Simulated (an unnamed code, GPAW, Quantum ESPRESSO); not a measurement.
# Angle-resolved view of monolayer AlCl3, part 4 of 8

Aim: the bands that angle-resolved photoemission would see on monolayer AlCl3, and the vacuum level.

unnamed code, Quantum ESPRESSO 7.5 and GPAW 26.7.0; DFT, PBEsol, plane-wave PAW, default files, scalar-relativistic (the session's first sound run).

So far, gap on the k-mesh (eV): step 3 (relaxation, PBEsol) 5.65; step 4 (layer-resolved bands, DOS and potential, PBEsol) 5.55; step 5 (the same cell in Quantum ESPRESSO) 5.52.

### 7. Projected DOS and spectra

Level of this step: DFT, PBEsol, plane waves, ultrasoft GBRV pseudopotentials, scalar-relativistic (Quantum ESPRESSO).

projwfc.x splits the states by atom and shell, which the spectra need, since each shell has its own cross section.

The input, projwfc.in:

```
&projwfc
  prefix = 'pes'
  outdir = './tmp'
  filpdos = 'pes'
  ngauss = 0
  degauss = 0.00882
  DeltaE = 0.05
  Emin = -31.6
  Emax = 10.4
/
```

Launch:

```bash
OMP_NUM_THREADS=1 mpirun -n 8 projwfc.x -in projwfc.in > projwfc.out
```

What it wrote:

```text
[banner, memory and clock lines left out]
Program PROJWFC v.7.5 starts

          URL

     ./tmp/pes.save/

     IMPORTANT: XC functional enforced from input :
     Exchange-correlation= PBESOL
                           (   1   4  10   8   0   0   0)
     Any further DFT definition will be discarded
     Please, verify this is what you really want

     negative rho (up, down):  8.977E-02 0.000E+00

     Gaussian broadening (read from input): ngauss,degauss=   0    0.008820

     Calling projwave ....
     one sub-group per band group will be used

     linear algebra parallelized on   4 procs

  Problem Sizes
  natomwfc =           32
  nx       =           16
  nbnd     =           32
  nkstot   =           20
  npwx     =         1999
  nkb      =          126

     Atomic states used for projection
     (read from pseudopotential files):

     state #   1: atom   1 (Cl ), wfc  1 (l=0 m= 1)
     state #   2: atom   1 (Cl ), wfc  2 (l=1 m= 1)
     state #   3: atom   1 (Cl ), wfc  2 (l=1 m= 2)
     state #   4: atom   1 (Cl ), wfc  2 (l=1 m= 3)
     state #   5: atom   2 (Cl ), wfc  1 (l=0 m= 1)
     state #   6: atom   2 (Cl ), wfc  2 (l=1 m= 1)
     state #   7: atom   2 (Cl ), wfc  2 (l=1 m= 2)
     state #   8: atom   2 (Cl ), wfc  2 (l=1 m= 3)
     state #   9: atom   3 (Cl ), wfc  1 (l=0 m= 1)
     state #  10: atom   3 (Cl ), wfc  2 (l=1 m= 1)
     state #  11: atom   3 (Cl ), wfc  2 (l=1 m= 2)
     state #  12: atom   3 (Cl ), wfc  2 (l=1 m= 3)
     state #  13: atom   4 (Al ), wfc  1 (l=0 m= 1)
     state #  14: atom   4 (Al ), wfc  2 (l=1 m= 1)
     state #  15: atom   4 (Al ), wfc  2 (l=1 m= 2)
     state #  16: atom   4 (Al ), wfc  2 (l=1 m= 3)
     state #  17: atom   5 (Al ), wfc  1 (l=0 m= 1)
     state #  18: atom   5 (Al ), wfc  2 (l=1 m= 1)
     state #  19: atom   5 (Al ), wfc  2 (l=1 m= 2)
     state #  20: atom   5 (Al ), wfc  2 (l=1 m= 3)
     state #  21: atom   6 (Cl ), wfc  1 (l=0 m= 1)
     state #  22: atom   6 (Cl ), wfc  2 (l=1 m= 1)
     state #  23: atom   6 (Cl ), wfc  2 (l=1 m= 2)
     state #  24: atom   6 (Cl ), wfc  2 (l=1 m= 3)
     state #  25: atom   7 (Cl ), wfc  1 (l=0 m= 1)
     state #  26: atom   7 (Cl ), wfc  2 (l=1 m= 1)
     state #  27: atom   7 (Cl ), wfc  2 (l=1 m= 2)
     state #  28: atom   7 (Cl ), wfc  2 (l=1 m= 3)
     state #  29: atom   8 (Cl ), wfc  1 (l=0 m= 1)
     state #  30: atom   8 (Cl ), wfc  2 (l=1 m= 1)
     state #  31: atom   8 (Cl ), wfc  2 (l=1 m= 2)
     state #  32: atom   8 (Cl ), wfc  2 (l=1 m= 3)

 k =   0.0000000000  0.0000000000  0.0000000000
==== e(   1) =   -19.22955 eV ====
     psi = 0.124*[#   1]+0.124*[#  29]+0.122*[#   5]+0.122*[#   9]+0.122*[#  21]
          +0.122*[#  25]+0.121*[#  13]+0.121*[#  17]+0.002*[#   2]+0.002*[#   6]
          +0.002*[#  10]+0.002*[#  22]+0.002*[#  26]+0.002*[#  30]
    |psi|^2 = 0.998
==== e(   2) =   -18.13726 eV ====
     psi = 0.131*[#   1]+0.131*[#  29]+0.126*[#   5]+0.126*[#   9]+0.126*[#  21]
          +0.126*[#  25]+0.115*[#  14]+0.115*[#  18]
    |psi|^2 = 0.998
==== e(   3) =   -17.87336 eV ====
     psi = 0.281*[#   1]+0.281*[#  29]+0.071*[#   5]+0.071*[#   9]+0.071*[#  21]
          +0.071*[#  25]+0.055*[#  15]+0.055*[#  19]+0.018*[#  16]+0.018*[#  20]
          +0.001*[#   2]+0.001*[#  30]
    |psi|^2 = 0.999
==== e(   4) =   -17.86843 eV ====
     psi = 0.212*[#   5]+0.212*[#   9]+0.212*[#  21]+0.212*[#  25]+0.055*[#  16]
          +0.055*[#  20]+0.018*[#  15]+0.018*[#  19]
    |psi|^2 = 0.999
==== e(   5) =   -17.55588 eV ====
     psi = 0.314*[#   1]+0.314*[#  29]+0.081*[#   5]+0.081*[#   9]+0.081*[#  21]
          +0.081*[#  25]+0.017*[#  16]+0.017*[#  20]+0.006*[#  15]+0.006*[#  19]

    |psi|^2 = 0.998
==== e(   6) =   -17.55040 eV ====
     psi = 0.238*[#   5]+0.238*[#   9]+0.238*[#  21]+0.238*[#  25]+0.017*[#  15]
          +0.017*[#  19]+0.006*[#  16]+0.006*[#  20]
    |psi|^2 = 0.998
==== e(   7) =   -10.06025 eV ====
     psi = 0.171*[#  13]+0.171*[#  17]+0.108*[#   8]+0.108*[#  28]+0.081*[#   3]
          +0.081*[#  31]+0.081*[#  11]+0.081*[#  23]+0.027*[#   4]+0.027*[#  32]
          +0.027*[#  12]+0.027*[#  24]
    |psi|^2 = 0.992
==== e(   8) =    -8.79032 eV ====
     psi = 0.104*[#   2]+0.104*[#  30]+0.102*[#   6]+0.102*[#  10]+0.102*[#  22]
          +0.102*[#  26]+0.064*[#  13]+0.064*[#  17]+0.020*[#   1]+0.020*[#   7]
          +0.020*[#  27]+0.020*[#  29]+0.020*[#   5]+0.020*[#   9]+0.020*[#  21]
          +0.020*[#  25]+0.016*[#   4]+0.016*[#  32]+0.015*[#  12]+0.015*[#  24]
          +0.005*[#   3]+0.005*[#  31]+0.005*[#  11]+0.005*[#  23]
    |psi|^2 = 0.986
==== e(   9) =    -8.11471 eV ====
     psi = 0.122*[#  14]+0.122*[#  18]+0.122*[#   8]+0.122*[#  28]+0.098*[#   3]
          +0.098*[#  31]+0.093*[#  11]+0.093*[#  23]+0.033*[#   4]+0.033*[#  32]
          +0.028*[#  12]+0.028*[#  24]
    |psi|^2 = 0.993
==== e(  10) =    -8.03377 eV ====
     psi = 0.100*[#   2]+0.100*[#  30]+0.072*[#  11]+0.072*[#  23]+0.066*[#   4]
          +0.066*[#  32]+0.062*[#  15]+0.062*[#  19]+0.050*[#   8]+0.050*[#  28]
          +0.026*[#   6]+0.026*[#  10]+0.026*[#  22]+0.026*[#  26]+0.022*[#   7]
          +0.022*[#  27]+0.022*[#   3]+0.022*[#  31]+0.021*[#  16]+0.021*[#  20]
          +0.018*[#   1]+0.018*[#  29]+0.005*[#   5]+0.005*[#   9]+0.005*[#  21]
          +0.005*[#  25]
    |psi|^2 = 0.991
==== e(  11) =    -8.02694 eV ====
     psi = 0.086*[#  12]+0.086*[#  24]+0.076*[#   6]+0.076*[#  10]+0.076*[#  22]
          +0.076*[#  26]+0.066*[#   7]+0.066*[#  27]+0.062*[#  16]+0.062*[#  20]
          +0.047*[#   3]+0.047*[#  31]+0.021*[#  15]+0.021*[#  19]+0.019*[#   8]
          +0.019*[#  28]+0.016*[#   4]+0.016*[#  32]+0.014*[#   5]+0.014*[#   9]
          +0.014*[#  21]+0.014*[#  25]
    |psi|^2 = 0.991
==== e(  12) =    -7.51914 eV ====
     psi = 0.134*[#  11]+0.134*[#  23]+0.111*[#   8]+0.111*[#  28]+0.073*[#   4]
          +0.073*[#  32]+0.053*[#  16]+0.053*[#  20]+0.035*[#   2]+0.035*[#  30]
[...]
+0.003*[#   1]+0.003*[#  29]+0.001*[#  12]+0.001*[#  24]
    |psi|^2 = 0.991
==== e(  13) =    -7.51308 eV ====
     psi = 0.111*[#   3]+0.111*[#  31]+0.109*[#  12]+0.109*[#  24]+0.073*[#   7]
[...]
+0.002*[#  21]+0.002*[#  25]+0.001*[#  11]+0.001*[#  23]
    |psi|^2 = 0.991
==== e(  14) =    -6.30233 eV ====
     psi = 0.130*[#   7]+0.130*[#  27]+0.098*[#   4]+0.098*[#  32]+0.098*[#  12]
[...]
+0.032*[#  23]+0.003*[#  13]+0.003*[#  17]
    |psi|^2 = 0.988
==== e(  15) =    -5.95601 eV ====
     psi = 0.118*[#   7]+0.118*[#  27]+0.090*[#   4]+0.090*[#  32]+0.089*[#  12]
[...]
+0.003*[#   9]+0.003*[#  21]+0.003*[#  25]+0.003*[#  29]
    |psi|^2 = 0.988
[...]
+0.013*[#  26]+0.003*[#  11]+0.003*[#  23]
[...]
+0.013*[#  32]
[...]
+0.001*[#  15]+0.001*[#  19]
[...]
+0.013*[#  24]+0.013*[#  32]
[...]
+0.003*[#   3]+0.003*[#  11]+0.003*[#  23]+0.003*[#  31]
[...]
+0.003*[#  11]+0.003*[#  23]+0.003*[#  31]
[...]
psi = 0.010*[#  13]+0.010*[#  17]
[...]
+0.002*[#   5]+0.002*[#   9]+0.002*[#  21]+0.002*[#  25]
[...]
+0.003*[#  11]+0.003*[#  23]+0.003*[#   7]+0.003*[#  27]
[...]
psi = 0.002*[#  13]+0.002*[#  17]
[...]
k =   0.0000000000  0.1923623111  0.0000000000
[...]
+0.002*[#  26]
[...]
+0.001*[#   6]+0.001*[#  26]
[...]
+0.079*[#  19]+0.010*[#   5]+0.010*[#  25]
[...]
+0.028*[#  25]+0.017*[#  16]+0.017*[#  20]
[...]
+0.001*[#  21]+0.001*[#  29]+0.001*[#   2]
[...]
+0.010*[#  23]
[...]
+0.001*[#  29]
[...]
+0.007*[#  14]+0.007*[#  18]
[...]
+0.004*[#  29]+0.002*[#  13]+0.002*[#  17]
[...]
+0.002*[#  29]
[...]
+0.001*[#   9]+0.001*[#  21]+0.001*[#  29]
[...]
+0.004*[#  29]+0.001*[#  15]+0.001*[#  19]
[...]
+0.001*[#  15]+0.001*[#  19]+0.001*[#  28]+0.001*[#  29]
[...]
+0.010*[#  27]+0.006*[#   4]+0.006*[#  32]
[...]
+0.001*[#   6]+0.001*[#  26]+0.001*[#  15]+0.001*[#  19]
[...]
+0.004*[#  16]+0.004*[#  20]+0.002*[#   5]+0.002*[#  25]
[...]
+0.002*[#  20]
[...]
+0.004*[#  31]+0.001*[#  16]+0.001*[#  20]
[...]
+0.004*[#   8]+0.004*[#  28]
[...]
+0.001*[#   9]+0.001*[#  30]+0.001*[#  21]
[...]
+0.001*[#  27]+0.001*[#  29]
[...]
+0.003*[#   2]+0.003*[#  30]+0.002*[#   7]+0.002*[#  27]
[...]
k =   0.0000000000  0.3847246222  0.0000000000
[...]
+0.001*[#  26]+0.001*[#  32]
[...]
+0.002*[#   6]+0.002*[#  26]
[...]
+0.002*[#  30]
[...]
+0.007*[#  25]
[...]
+0.006*[#  24]
[...]
+0.001*[#  25]
[...]
+0.001*[#  17]
[...]
+0.003*[#  29]
[...]
+0.003*[#   8]+0.003*[#  28]
[...]
+0.002*[#   5]+0.002*[#  25]
[...]
+0.001*[#  13]+0.001*[#  17]
[...]
+0.001*[#  17]
[...]
+0.002*[#   2]+0.002*[#  10]+0.002*[#  22]+0.002*[#  30]
[...]
+0.003*[#  32]
[...]
+0.001*[#   9]+0.001*[#  21]+0.001*[#   1]+0.001*[#  29]
[...]
k =   0.0000000000 -0.5770869334  0.0000000000
[...]
+0.014*[#  24]
[...]
k =   0.1666666667  0.0960493674  0.0000000000
[...]
k =   0.1666666667  0.2884116785  0.0000000000
[...]
k =   0.1666666667  0.4807739896  0.0000000000
[...]
+0.002*[#  16]+0.002*[#  20]+0.001*[#  13]+0.001*[#  17]
[...]
+0.001*[#  18]+0.001*[#  20]+0.001*[#   5]+0.001*[#  25]
[...]
+0.001*[#  10]+0.001*[#  22]+0.001*[#  25]+0.001*[#  26]
[...]
+0.002*[#   6]+0.002*[#  26]+0.001*[#  13]+0.001*[#  17]
[...]
k =   0.1666666667 -0.4810375660  0.0000000000
[...]
+0.002*[#  16]+0.002*[#  20]+0.001*[#  13]+0.001*[#  17]
[...]
+0.006*[#  28]+0.004*[#   3]+0.004
[... cut ...]
]+0.010*[#   8]
[...]
+0.002*[#  18]+0.001*[#   1]+0.001*[#  29]
[...]
+0.002*[#   8]+0.002*[#  14]+0.002*[#  18]+0.002*[#  28]
[...]
+0.008*[#  10]+0.008*[#  22]+0.008*[#  26]
[...]
+0.013*[#  32]
[...]
+0.005*[#  25]+0.003*[#   7]+0.003*[#  27]
[...]
+0.002*[#   9]+0.002*[#  21]+0.002*[#  25]
[...]
+0.002*[#  31]
[...]
+0.001*[#  20]+0.001*[#  21]+0.001*[#  25]
[...]
+0.003*[#  28]+0.003*[#  32]+0.002*[#  11]+0.002*[#  23]
[...]
+0.001*[#  32]
[...]
k =   0.3333333333 -0.3849881987  0.0000000000
[...]
+0.003*[#  14]+0.003*[#  18]
[...]
+0.001*[#  13]+0.001*[#  17]
[...]
+0.001*[#  13]+0.001*[#  17]
[...]
+0.007*[#   5]+0.007*[#  25]
[...]
+0.004*[#  29]
[...]
+0.005*[#  32]+0.003*[#   1]+0.003*[#  29]
[...]
+0.002*[#  18]+0.002*[#  19]
[...]
+0.005*[#  28]+0.005*[#  11]+0.005*[#  23]
[...]
+0.001*[#  15]+0.001*[#  19]
[...]
+0.002*[#  15]+0.002*[#  19]
[...]
+0.011*[#  27]
[...]
+0.001*[#   1]
[...]
+0.001*[#  14]+0.001*[#  18]
    |psi|^2 = 0.994
==== e(  25) =     0.99133 eV ====
     psi = 0.264*[#  13]+0.264*[#  17]+0.059*[#   8]+0.059*[#  28]+0.048*[#  11]
[...]
+0.002*[#   4]+0.002*[#  32]+0.002*[#   6]+0.002*[#  26]
    |psi|^2 = 0.859
==== e(  26) =     1.33906 eV ====
     psi = 0.259*[#  13]+0.259*[#  17]+0.054*[#   3]+0.054*[#  31]+0.018*[#   4]
[...]
|psi|^2 = 0.857
==== e(  27) =     2.99170 eV ====
     psi = 0.107*[#  16]+0.107*[#  20]+0.092*[#  14]+0.092*[#  18]+0.080*[#  15]
[...]
|psi|^2 = 0.758
==== e(  28) =     3.24191 eV ====
     psi = 0.125*[#  16]+0.125*[#  20]+0.054*[#  14]+0.054*[#  18]+0.052*[#  15]
[...]
+0.002*[#  22]+0.001*[#  13]+0.001*[#  17]
    |psi|^2 = 0.652
==== e(  29) =     3.51807 eV ====
     psi = 0.107*[#  15]+0.107*[#  19]+0.014*[#   2]+0.014*[#  30]+0.013*[#   1]
[...]
|psi|^2 = 0.401
==== e(  30) =     3.66184 eV ====
     psi = 0.008*[#  16]+0.008*[#  20]+0.006*[#  15]+0.006*[#  19]+0.005*[#  14]
[...]
+0.002*[#  28]+0.002*[#   7]+0.002*[#  27]+0.001*[#  12]+0.001*[#  24]
          +0.001*[#   6]+0.001*[#  26]+0.001*[#   1]+0.001*[#   2]+0.001*[#  29]
          +0.001*[#  30]
    |psi|^2 = 0.085
==== e(  31) =     3.81841 eV ====
     psi = 0.027*[#  14]+0.027*[#  18]+0.020*[#  16]+0.020*[#  20]+0.005*[#  15]
          +0.005*[#  19]+0.004*[#   8]+0.004*[#  28]+0.004*[#   6]+0.004*[#  26]
          +0.004*[#   1]+0.004*[#  29]+0.003*[#   5]+0.003*[#  25]+0.003*[#   4]
          +0.003*[#   7]+0.003*[#  27]+0.003*[#  32]+0.002*[#   2]+0.002*[#  30]
          +0.002*[#   3]+0.002*[#  31]+0.002*[#  12]+0.002*[#  24]+0.001*[#  13]
          +0.001*[#  17]
    |psi|^2 = 0.162
==== e(  32) =     4.01906 eV ====
     psi = 0.091*[#  14]+0.092*[#  18]+0.012*[#   3]+0.012*[#  31]+0.009*[#   8]
          +0.009*[#  28]+0.007*[#   9]+0.007*[#  21]+0.006*[#  15]+0.006*[#  19]
          +0.006*[#   5]+0.006*[#  25]+0.006*[#   4]+0.006*[#  32]+0.006*[#  12]
          +0.006*[#
```

Hardware: 8 MPI ranks of Arm Neoverse V2, shared host.

This step gave:

```yaml
gap_from_the_dos_mesh: 5.518 eV
share_of_occupied_states_in_no_projected_shell: 0.0076 of the occupied states in the window
```

(Part 4 of 8 ends here.)

[Logs are printed without paths, hosts, clocks, repeated set-up lines and the standing remarks that a program may print on its own settings, such as how far it seeks lower states.]

[Hosts, paths, dates, database ids (printed as entryN), source tags and the programs' standing remarks are cut or masked in the printed files.]

[Maps of the electrostatic potential energy from the unnamed code leave out the sawtooth potential of an applied field or a dipole correction, so their vacuum need not be flat; work functions include it.]
